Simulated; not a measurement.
## AlN (F-43m): optical mode 3 T2, moving along [-110] against strain, fitted and tested on a withheld row

System: AlN (F-43m), 1 N and 1 Al in the cell. From the study “AlN (F-43m) under uniaxial strain along [110]”.

Method: DFT LDA, scalar-relativistic, plane waves, PAW; PAW set soft_1. Settings shared by all rows: cutoff 420 eV. These are harmonic frequencies at zero temperature: anharmonic shifts, linewidths and thermal expansion are left out. The PAW files were made for PBE; the program adapts parts of them to the functional of the run, but their partial waves stay those of PBE, an approximation that was not tested in this session. Only the zone centre was solved, so an instability at another wavevector cannot show here.

Without the LO-TO term; optical modes are counted from below at rest and tracked from member to member by their patterns, and modes that stay within 0.3 cm⁻¹ of each other stand once; labels, where given, are those at rest; the edges not held and the atoms are relaxed in each cell.

The table, with one value held back:

| strain (%) | optical mode 3 T2, moving along [-110] (cm⁻¹) |
| --- | --- |
| -4 | 667.19 |
| -3 | 666.26 |
| -2 | 665.59 |
| -1 | 665.16 |
| 0 | 664.97 |
| 1 | 665.02 |
| 2 | 665.31 |
| 3 | 665.82 |
| 4 | ? |

**Question.** What optical mode 3 T2, moving along [-110] should the row at strain = 4 % hold? Fit a suitable law to the other rows.

**Law.** A mode that keeps its pattern shifts smoothly with strain, linearly at first; a cubic holds the slope and its change. In symbols, ω = c0 + c1 x + c2 x² + c3 x³, x in %, with optical mode 3 T2, moving along [-110] in cm⁻¹.

**Fit.** Least squares on 8 rows gives c0 = 664.972, c1 = -0.067323, c2 = 0.11894 and c3 = -7.0707e-4.

| strain (%) | computed | fit | computed − fit |
| --- | --- | --- | --- |
| -4 | 667.19 | 667.190 | 0.000 |
| -3 | 666.26 | 666.264 | -0.004 |
| -2 | 665.59 | 665.588 | 0.002 |
| -1 | 665.16 | 665.159 | 0.001 |
| 0 | 664.97 | 664.972 | -0.002 |
| 1 | 665.02 | 665.023 | -0.003 |
| 2 | 665.31 | 665.307 | 0.003 |
| 3 | 665.82 | 665.821 | -0.001 |

At zero strain the mode shifts by -0.0673 cm⁻¹, or -0.0101 %, for each percent of strain.

**Prediction.** At strain = 4 % the law predicts 666.560 cm⁻¹. The computed value is 666.52 cm⁻¹, 0.040 below the prediction (under 0.1 % of it). The row lies beyond the fitted rows, so this is an extrapolation. The miss is 19 times the rms residual of the fit, 0.002.

So the prediction fails: the law follows the fitted rows but not this one.

Wall times in the study that this comes from, which may hold more runs than are used here (LDA, AlN, 2 atoms, cutoff 420 eV), all on 4 threads of Arm Neoverse V2, shared host:

| run | k-mesh | runs | wall time |
| --- | --- | --- | --- |
| cell relaxation | 10×10×10 | 1 | 1.2 s |
| cell relaxation | 12×12×12 | 9 | 1.5 to 9.4 s each |
| DFPT phonons | 12×12×12 | 9 | 4.6 to 6.6 s each |

[Hosts, paths, dates, database ids (printed as entryN), source tags and the programs' standing remarks are cut or masked in the printed files.]
